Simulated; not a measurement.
## The antisite Ga_N in GaN (P6_3mc) at charge 0

How does the lattice of GaN (P6_3mc) respond to Ga_N at charge 0, and which states lie at the filling edge? The model is a cell of 72 host atoms with 1 N taken out and 1 Ga put in.

Calculated with an electronic-structure code; plane-wave PAW DFT, r2SCAN and HSE06; relaxation and single points of a defect supercell.

## 1. The starting structure

The cell holds 72 atoms: 37 Ga and 35 N. Its edges and angles: a = 9.549 Å, b = 9.549 Å, c = 10.367 Å, α = 90.0°, β = 90.0°, γ = 120.0°. It derives from GaN (space group P6_3mc). Nearest the centre at fractional (0.556, 0.444, 0.438): Ga35 at 0.00 Å, Ga58 at 1.95 Å, Ga26 at 1.95 Å, Ga34 at 1.95 Å, Ga33 at 1.95 Å, N60 at 3.18 Å, N28 at 3.18 Å, N64 at 3.18 Å.

As a file:

```xyz
72
Lattice="9.5493 0.0000 0.0000 -4.7746 8.2699 0.0000 0.0000 0.0000 10.3672" Properties=species:S:1:pos:R:3 pbc="T T T"
Ga    1.5915    0.9189    2.5871
Ga    0.0000    1.8377    5.1789
N     1.5915    0.9189    4.5403
N     0.0000    1.8377    1.9485
Ga    1.5915    0.9189    7.7707
Ga    0.0000    1.8377   10.3625
N     1.5915    0.9189    9.7239
N     0.0000    1.8377    7.1321
Ga    0.0000    3.6755    2.5871
Ga   -1.5916    4.5944    5.1789
N     0.0000    3.6755    4.5403
N    -1.5916    4.5944    1.9485
Ga    0.0000    3.6755    7.7707
Ga   -1.5916    4.5944   10.3625
N     0.0000    3.6755    9.7239
N    -1.5916    4.5944    7.1321
Ga   -1.5916    6.4322    2.5871
Ga   -3.1831    7.3510    5.1789
N    -1.5916    6.4322    4.5403
N    -3.1831    7.3510    1.9485
Ga   -1.5916    6.4322    7.7707
Ga   -3.1831    7.3510   10.3625
N    -1.5916    6.4322    9.7239
N    -3.1831    7.3510    7.1321
Ga    4.7747    0.9189    2.5871
Ga    3.1831    1.8377    5.1789
N     4.7747    0.9189    4.5403
N     3.1831    1.8377    1.9485
Ga    4.7747    0.9189    7.7707
Ga    3.1831    1.8377   10.3625
N     4.7747    0.9189    9.7239
N     3.1831    1.8377    7.1321
Ga    3.1832    3.6755    2.5871
Ga    1.5915    4.5944    5.1789
Ga    3.1832    3.6755    4.5403
N     1.5915    4.5944    1.9485
Ga    3.1832    3.6755    7.7707
Ga    1.5915    4.5944   10.3625
N     3.1832    3.6755    9.7239
N     1.5915    4.5944    7.1321
Ga    1.5916    6.4322    2.5871
Ga    0.0000    7.3510    5.1789
N     1.5916    6.4322    4.5403
N     0.0000    7.3510    1.9485
Ga    1.5916    6.4322    7.7707
Ga    0.0000    7.3510   10.3625
N     1.5916    6.4322    9.7239
N     0.0000    7.3510    7.1321
Ga    7.9577    0.9189    2.5871
Ga    6.3662    1.8377    5.1789
N     7.9577    0.9189    4.5403
N     6.3662    1.8377    1.9485
Ga    7.9577    0.9189    7.7707
Ga    6.3662    1.8377   10.3625
N     7.9577    0.9189    9.7239
N     6.3662    1.8377    7.1321
Ga    6.3662    3.6755    2.5871
Ga    4.7746    4.5944    5.1789
N     6.3662    3.6755    4.5403
N     4.7746    4.5944    1.9485
Ga    6.3662    3.6755    7.7707
Ga    4.7746    4.5944   10.3625
N     6.3662    3.6755    9.7239
N     4.7746    4.5944    7.1321
Ga    4.7746    6.4322    2.5871
Ga    3.1831    7.3510    5.1789
N     4.7746    6.4322    4.5403
N     3.1831    7.3510    1.9485
Ga    4.7746    6.4322    7.7707
Ga    3.1831    7.3510   10.3625
N     4.7746    6.4322    9.7239
N     3.1831    7.3510    7.1321
```

Known beforehand: the electronic dielectric constant, (5.84, 5.84, 6.02), and the static one, (10.10, 10.10, 11.18), computed on the host (DFPT, PBEsol).

The cell's shortest repeat is 9.5 Å.

## 2. Relaxation, r2SCAN

Random displacements of about 0.05 Å break the site symmetry at the start, so that the relaxation can reach a distorted minimum if there is one. Forces are taken at one point at (¼, ¼, ¼).

q0.relax/input.yaml

```yaml
crystal:
  lattice:
    - [3.18308641, 0.0, 0.0]
    - [-1.5915432, 2.75663369, 0.0]
    - [0.0, 0.0, 5.18358056]
  atoms:
    - { symbol: Ga, position: [0.666667, 0.333333, 0.499108] }
    - { symbol: Ga, position: [0.333333, 0.666667, 0.999108] }
    - { symbol: "N", position: [0.666667, 0.333333, 0.875892] }
    - { symbol: "N", position: [0.333333, 0.666667, 0.375892] }
  supercell: [3, 3, 2]
  defects: [{ substitution: { at: 34, symbol: Ga } }]
basis:
  ecutwfc: 500
  xc_grid: 2
hamiltonian:
  xc: r2scan
kpoints:
  mp_grid: { grid: [1, 1, 1], shift: [0.25, 0.25, 0.25] }
scf:
  occupations: { method: fixed }
  max_iter: 100
output:
  forces: true
  charged_corrections:
    epsilon: [5.84, 5.84, 6.02]
    static_epsilon: [10.1, 10.1, 11.18]
    defect_position: [0.555556, 0.444444, 0.437946]
relax:
  f_tol: 0.02
  max_steps: 60
  random_displacement: { amplitude: 0.05, seed: 7076 }
checkpoint:
  write: "../q0.relax.run"
  compress: false
  write_wavefunctions: true
  write_every: 100000
```

Run with:

```bash
dft run input.yaml --threads 32 --pin off --max-ram 84787MiB --backend cuda --events-out ev --progress --plain --runs-dir out --max-vram 78GiB
```

Numbers of over 12 decimals in the logs are rounded to 6 here.

The program printed:

```text
[... repeated set-up lines and file paths are left out, and long positions are rounded to six places ...]
Engine: dft, aarch64-unknown-linux-gnu
Pseudopotentials: kind: paw
Pseudopotential: Ga, paw, valence charge 13, recommended cutoff 500 eV (meta_gga), Ga.paw
Pseudopotential: N, paw, valence charge 5, recommended cutoff 500 eV (meta_gga), N.paw
Functional definition: r2SCAN
  parameter k0 = 0.174
  parameter k1 = 0.065
  parameter a1 = 4.9479
  exchange = r2scan_x(k0 = k0, k1 = k1, a1 = a1)
  correlation = r2scan_c
[...]
Crystal: 72 atoms, lattice volume = 818.710 Å³
Basis set: ecut = 500 eV, 20899 PW (Γ), exchange–correlation on 144×144×160 points (8 copies of the dense FFT grid, shifted against one another)
Bands: 400, of which v1, the nominal top of the filled ones, is band 328 counted from 1 (327 counted from 0)
Symmetry: 1 space group operations
k-points: 1
Non-local potential: Ga, projectors of the file, l = 0: 2, l = 1: 2, l = 2: 3, l = 3: 1
Non-local potential: N, projectors of the file, l = 0: 2, l = 1: 2, l = 2: 1
PAW form: soft (Blöchl's): semilocal exchange-correlation on the pseudo side does not see the compensation charge
PAW frozen core: Ga, regenerated for the run's functional (the file was generated under x = pbe(κ = 0.804, μ = 0.219515), c = pbe(β = 0.066725))
PAW frozen core: N, regenerated for the run's functional (the file was generated under x = pbe(κ = 0.804, μ = 0.219515), c = pbe(β = 0.066725))
PAW one-centre angular grid: Ga, 590 points (default); XC on 160 Gauss nodes
PAW one-centre angular grid: N, 302 points (default); XC on 160 Gauss nodes
Initial density: superposition of atomic densities (neutral atoms: chi_scale 0, normalization atom), corrected by the library's trained network
Initial wavefunctions: pseudopotential atomic-orbital guess
[...]
Functional: x = r2scan, c = r2scan; τ floored in thin density (d = 2e-4 eV/Å³)
SCF iter   1: F=—  HF=-153741.754909 eV  |Δ(HF+E_count)|=         —  Δρ=1.39e-2  dr2=1.19e0  dr2_τ=3.23e0  Hψ=1162
preconditioner: auto → Resta (q_TF=auto, 2.629 Å⁻¹)  ε∞=4.5  [insulator: Δε(μ)=0.121 eV  Ē_g=17.698 eV  n_scr=236 (ndim 8)  ℏωp=33.2 eV  f_vac=0.008  ε∞_Penn≈4.5]
SCF iter   2: F=—  HF=-153742.869535 eV  |Δ(HF+E_count)|=    1.11e0  Δρ=1.15e-2  dr2=1.75e0  dr2_τ=7.19e-2  Hψ=769
[...]
SCF iter  14: F=-153742.777231 eV  HF=-153742.777238 eV  |Δ(HF+E_count)|=   1.88e-6  Δρ=2.47e-5  dr2=9.51e-6  dr2_τ=5.80e-8  Hψ=1064
SCF 1 converged in 14 iterations: F = -153742.777231 eV  dr2 = 9.51e-6
  greatest PAW one-centre occupation: 0.995 electrons in one spin orbital (limit 2), on the Ga atom at site 41 (counted from 0), in its partial waves of l = 2
relax step   1: F+E_penalty+E_count = -153742.77723091 eV  Δ(F+E_penalty+E_count) = +0.000e0 eV  max|allowed force component| = 8.546e0 eV/Å  Δτ_max = 0.0000 Å  (14 SCF iters, dr2 threshold 1.00e-5 eV, accepted)
[... the SCF cycles and remarks between the steps are left out from here to the last step ...]
relax step   2: F+E_penalty+E_count = -153747.87482180 eV  Δ(F+E_penalty+E_count) = -5.098e0 eV  max|allowed force component| = 2.168e0 eV/Å  Δτ_max = 0.1981 Å  (9 SCF iters, dr2 threshold 1.00e-4 eV, accepted)
relax step   3: F+E_penalty+E_count = -153749.32509662 eV  Δ(F+E_penalty+E_count) = -1.450e0 eV  max|allowed force component| = 5.698e-1 eV/Å  Δτ_max = 0.2000 Å  (7 SCF iters, dr2 threshold 1.00e-4 eV, accepted)
relax step   4: F+E_penalty+E_count = -153749.04950382 eV  Δ(F+E_penalty+E_count) = +2.756e-1 eV  max|allowed force component| = 1.272e0 eV/Å  Δτ_max = 0.2000 Å  (8 SCF iters, dr2 threshold 2.09e-5 eV, rejected (line search))
relax step   5: F+E_penalty+E_count = -153749.43754216 eV  Δ(F+E_penalty+E_count) = -1.124e-1 eV  max|allowed force component| = 1.420e-1 eV/Å  Δτ_max = 0.0540 Å  (10 SCF iters, accepted)
relax step   6: F+E_penalty+E_count = -153749.44144201 eV  Δ(F+E_penalty+E_count) = -3.900e-3 eV  max|allowed force component| = 6.767e-2 eV/Å  Δτ_max = 0.0083 Å  (6 SCF iters, dr2 threshold 1.26e-6 eV, accepted)
relax step   7: F+E_penalty+E_count = -153749.43933683 eV  Δ(F+E_penalty+E_count) = +2.105e-3 eV  max|allowed force component| = 8.085e-2 eV/Å  Δτ_max = 0.0214 Å  (7 SCF iters, rejected (line search))
[...]
SCF iter   1: F=—  HF=-153749.434732 eV  |Δ(HF+E_count)|=         —  Δρ=1.12e-3  dr2=5.76e-3  dr2_τ=1.60e-2  Hψ=912
[...]
SCF iter   7: F=-153749.442390 eV  HF=-153749.442390 eV  |Δ(HF+E_count)|=   1.87e-8  Δρ=2.32e-6  dr2=3.17e-8  dr2_τ=2.40e-9  Hψ=1387
SCF 8 converged in 7 iterations: F = -153749.442390 eV  dr2 = 3.17e-8
relax step   8: F+E_penalty+E_count = -153749.44238993 eV  Δ(F+E_penalty+E_count) = -9.479e-4 eV  max|allowed force component| = 8.601e-3 eV/Å  Δτ_max = 0.0104 Å  (7 SCF iters, accepted)
[...]
NSCF: frozen V_eff on 1 k-points
the band table was solved once a step of the walk had ended and its energy, with any forces and stress, was formed, with the checks that follow a solve (1930 applications of the Hamiltonian). They found nothing against the state; [...]
[...]
iter 1 solved again at ethr=4.88e-12 eV; its pass at ethr=3.10e-3 eV (dr2=3.20e-8 eV) is discarded
SCF iter   1: F=—  HF=-153749.442390 eV  |Δ(HF+E_count)|=         —  Δρ=2.32e-6  dr2=3.17e-8  dr2_τ=2.40e-9  Hψ=1437
[...]
SCF iter   2: F=-153749.442390 eV  HF=-153749.442390 eV  |Δ(HF+E_count)|=   3.04e-8  Δρ=1.47e-6  dr2=1.29e-8  dr2_τ=4.06e-10  Hψ=1061
SCF 9 converged in 2 iterations: F = -153749.442390 eV  dr2 = 1.29e-8
[...]
NSCF: frozen V_eff on 1 k-points
the band table was solved once a step of the walk had ended and its energy, with any forces and stress, was formed, with the checks that follow a solve (1464 applications of the Hamiltonian). They found nothing against the state; [...]
SCF converged after 2 iterations
Free energy (F): -153749.442390 eV
Harris-Foulkes:  -153749.442390 eV  (|F-HF|=1.51e-8)
Internal energy: -153749.442390 eV  (E = F + TS)
E sigma→0 (E₀):  -153749.442390 eV
Fermi energy:    11.018936 eV
--- Per-component energies (eV) ---
  E_band       = -467.004620
  E_kinetic    = 8901.508917
  E_local      = -71605.919740  (includes V_loc(G=0)·N_el)
  E_nonlocal   = 17520.185244
  E_hartree    = 33123.201724
  E_xc         = -4400.245285
  E_vxc        = -5165.038574  (∫ρ·V_xc dr)
  E_paw        = -78793.994301  (= ΣΔE_a)
  E_vpaw       = -16646.015762  (= ΣTr[D̂ρ^β])
  E_aug_tail   = -0.000921  (compensation charges beyond the density's cutoff)
  E_vtau       = 281.872794  (kinetic-family band-sum trace: ∫τ·v_τ [+ j·A + Jᵃ·Aᵃ] dr)
  E_ewald      = -58468.979683
  E_core_change = -25.198345  (= ΣΔE_core)
  E_smearing   = -0.000000  (= −TS)
  E_closure    = 0.000000  (closes the sum)
  Σ components = -153749.442390   (vs F -153749.442390, Δ=0.00e0)
--- Forces (eV/Å), atoms counted from 1 ---
  atom   1  Ga    -0.00009444    -0.00123886    -0.00190652
  atom   2  Ga    -0.00212276     0.00093389    -0.00333817
  [... 4 atoms left out ...]
  [... 66 more lines of this table ...]
  max |Σ_I F_I| component: 4.68e-3 eV/Å
--- Band table (eV) ---
  k-point 0: bands = ["-7.0299", "-6.8321", "-6.8039", "-6.7150", "-6.5721", "-6.5486", "-6.4384", "-6.3979", "-6.3866", "-6.3338", [... rest cut ...]
--- Relaxed structure (8 steps of the walk, 6 accepted, 0 SCFs on fresh bases) ---
  F+E_penalty+E_count = -153749.44238993 eV   max|allowed force component| = 8.601e-3 eV/Å
  atoms:
    - { symbol: Ga, position: [0.223444, 0.109754, 0.247752] }
    - { symbol: Ga, position: [0.108345, 0.221994, 0.499406] }
    [... 4 atoms left out ...]
  [... 66 more lines of this table ...]
```

Wall time 8.1 s (1 × NVIDIA GB200 with 32 threads of Arm Neoverse V2, shared host); peak memory 1.8 GiB.

Relaxation path:

```tsv
step	energy less that of the first step (eV)	largest force component (eV/Å)
1	0.0000	8.5462
2	-5.0976	2.1684
3	-6.5479	0.5698
4	-6.2723	1.2722
5	-6.6603	0.1420
6	-6.6642	0.0677
7	-6.6621	0.0808
8	-6.6652	0.0086
```

Relaxation steps 4, 7 were tried and not accepted.

The atoms that moved most (Å, from the sites as typed, ahead of the random displacement):

```tsv
atom	dx	dy	dz	length
Ga33	0.133	-0.077	-0.364	0.395
Ga34	-0.197	0.108	0.250	0.336
Ga58	0.125	0.227	0.075	0.270
Ga26	-0.138	-0.219	0.074	0.269
N60	0.112	0.047	-0.160	0.201
N28	0.014	-0.122	-0.159	0.201
N40	-0.065	0.036	0.181	0.195
N67	0.028	0.130	-0.025	0.135
```

The largest force component ends at 0.0086 eV/Å, within the tolerance of 0.02 eV/Å. The energy fell by 6.67 eV, counted from the randomly displaced start.

Neighbours of Ga35 at the end:

```tsv
atom	distance (Å)
Ga33	2.210
Ga58	2.235
Ga26	2.238
Ga34	2.265
N36	3.088
N43	3.173
N11	3.183
N27	3.205
N59	3.205
```

## 3. Levels and charges at this geometry

The relaxed structure is kept and the sampling changed to a 2×2×2 shifted mesh. This run also reports how far each state near the gap is spread.

The sampling is now a 2×2×2 shifted mesh.

q0.semi/input.yaml

```yaml
crystal:
  checkpoint: "../q0.relax.run"
  host: checkpoint
basis:
  ecutwfc: 500
  xc_grid: 2
hamiltonian:
  xc: r2scan
kpoints:
  mp_grid: { grid: [2, 2, 2], shift: [0.5, 0.5, 0.5] }
scf:
  occupations: { method: fixed }
  max_iter: 100
output:
  forces: true
  charged_corrections:
    epsilon: [5.84, 5.84, 6.02]
    static_epsilon: [10.1, 10.1, 11.18]
    defect_position: [0.555556, 0.444444, 0.437946]
  eigenvalues: true
  eigenstates: { localisation: true }
checkpoint:
  read: "../q0.relax.run"
  write: "../q0.semi.run"
  compress: false
  write_wavefunctions: false
  write_every: 100000
```

The program printed:

```text
[...]
crystal.checkpoint: the structure is that of <dir>, a `relax` run, at its step 8: its result, under r2scan at a charge of 0 e; 72 atoms read, 0 with a starting moment; crystal.structure_sha256 for this input is
[...]
device memory: the entry about to start is reckoned to put 14.7 GiB on a device that reports 165.2 GiB free (of which the cap on the GPU budget leaves the run 78.0 GiB)
GPU FFT provider: cuFFT
GPU libraries: cuBLAS 13.8.1, cuFFT 12.4.0, cuSOLVER 12.3.2
GPU matrix products: emulated (plane waves: as basis.precision tells), large ones in fixed point in workspaces of 1.00 GiB
Crystal: 72 atoms, lattice volume = 818.710 Å³
Basis set: ecut = 500 eV, 20899 PW (Γ), exchange–correlation on 144×144×160 points (8 copies of the dense FFT grid, shifted against one another)
Bands: 400, of which v1, the nominal top of the filled ones, is band 328 counted from 1 (327 counted from 0)
Symmetry: 1 space group operations
[...]
k-points: 4 of 8 (time reversal used)
[...]
Stability of the state it starts from, as read at its close in the unpolarized treatment: not read negative (Ritz values of 1 − χ₀K, real part plus size of imaginary part, from 1.0 to 1.2, by its mixing steps under no symmetry)
[...]
GPU buffer pool allocated for 414720 grid points (all kernels)
GPU transforms: local potential: pruned to the plane-wave sphere, on 72×72×75; band sums: pruned to the plane-wave sphere, on 72×72×80
[...]
SCF iter   8: F=-153747.680821 eV  HF=-153747.680821 eV  |Δ(HF+E_count)|=   5.35e-8  Δρ=2.47e-6  dr2=3.46e-8  dr2_τ=2.58e-9  Hψ=8321
SCF 1 converged in 8 iterations: F = -153747.680821 eV  dr2 = 3.46e-8
[...]
SCF converged after 8 iterations
Free energy (F): -153747.680821 eV
[...]
Internal energy: -153747.680821 eV  (E = F + TS)
E sigma→0 (E₀):  -153747.680821 eV
Fermi energy:    11.458289 eV
[...]
--- Forces (eV/Å), atoms counted from 1 ---
  atom   1  Ga    -0.01979933    -0.02398461     0.00386913
  atom   2  Ga     0.00474554    -0.01210382    -0.00584975
  [... 4 atoms left out ...]
  [... 66 more lines of this table ...]
  max |Σ_I F_I| component: 4.64e-3 eV/Å
--- Band table (eV) ---
[...]
```

The job ended after 3.4 s (1 × NVIDIA GB200 with 32 threads; peak memory 1.8 GiB).

Reading the cycles: dr2 is the Hartree energy of the density residual (eV), the measure of convergence; HF is the Harris–Foulkes estimate of the energy, which meets the free energy F at convergence.

Under r2SCAN at a 2×2×2 shifted mesh the largest force component on this structure is 0.06 eV/Å.

From eigenstates.tsv, first k-point; energies on the run's zero. The participation number counts the atoms that a state is spread over, of 72; bands count from 0.

```tsv
spin	band	energy (eV)	occupation	participation	largest share on	share
both	322	8.981	2.00	41.5	N44	0.04
both	323	9.031	2.00	40.0	N63	0.05
both	324	9.214	2.00	43.3	N20	0.04
both	325	9.273	2.00	41.7	N52	0.04
both	326	10.872	2.00	9.0	Ga35	0.28
both	327	11.022	2.00	9.6	Ga35	0.27
both	328	11.642	0.00	8.2	Ga35	0.30
both	329	13.584	0.00	68.5	N19	0.02
both	330	14.296	0.00	54.7	Ga26	0.04
both	331	14.318	0.00	56.9	Ga34	0.04
both	332	14.551	0.00	67.3	Ga58	0.03
```

Under r2SCAN at the first k-point of a 2×2×2 shifted mesh, the highest filled state is spread over 10 of 72 atoms, and the lowest empty one, 0.62 eV above it, is spread over 8 of 72 atoms.

(Part 1 of 2 ends here.)

[Logs are printed without paths, hosts, clocks, repeated set-up lines and the standing remarks that a program may print on its own settings, such as how far it seeks lower states.]

[Hosts, paths, dates, database ids (printed as entryN), source tags and the programs' standing remarks are cut or masked in the printed files.]

[A defect's name tells the site on which it was built; relaxed atoms can leave that site.]

[For some hosts the program warned that the k-mesh of the response run may be too coarse for force constants and the static dielectric constant; such warnings are not shown here.]
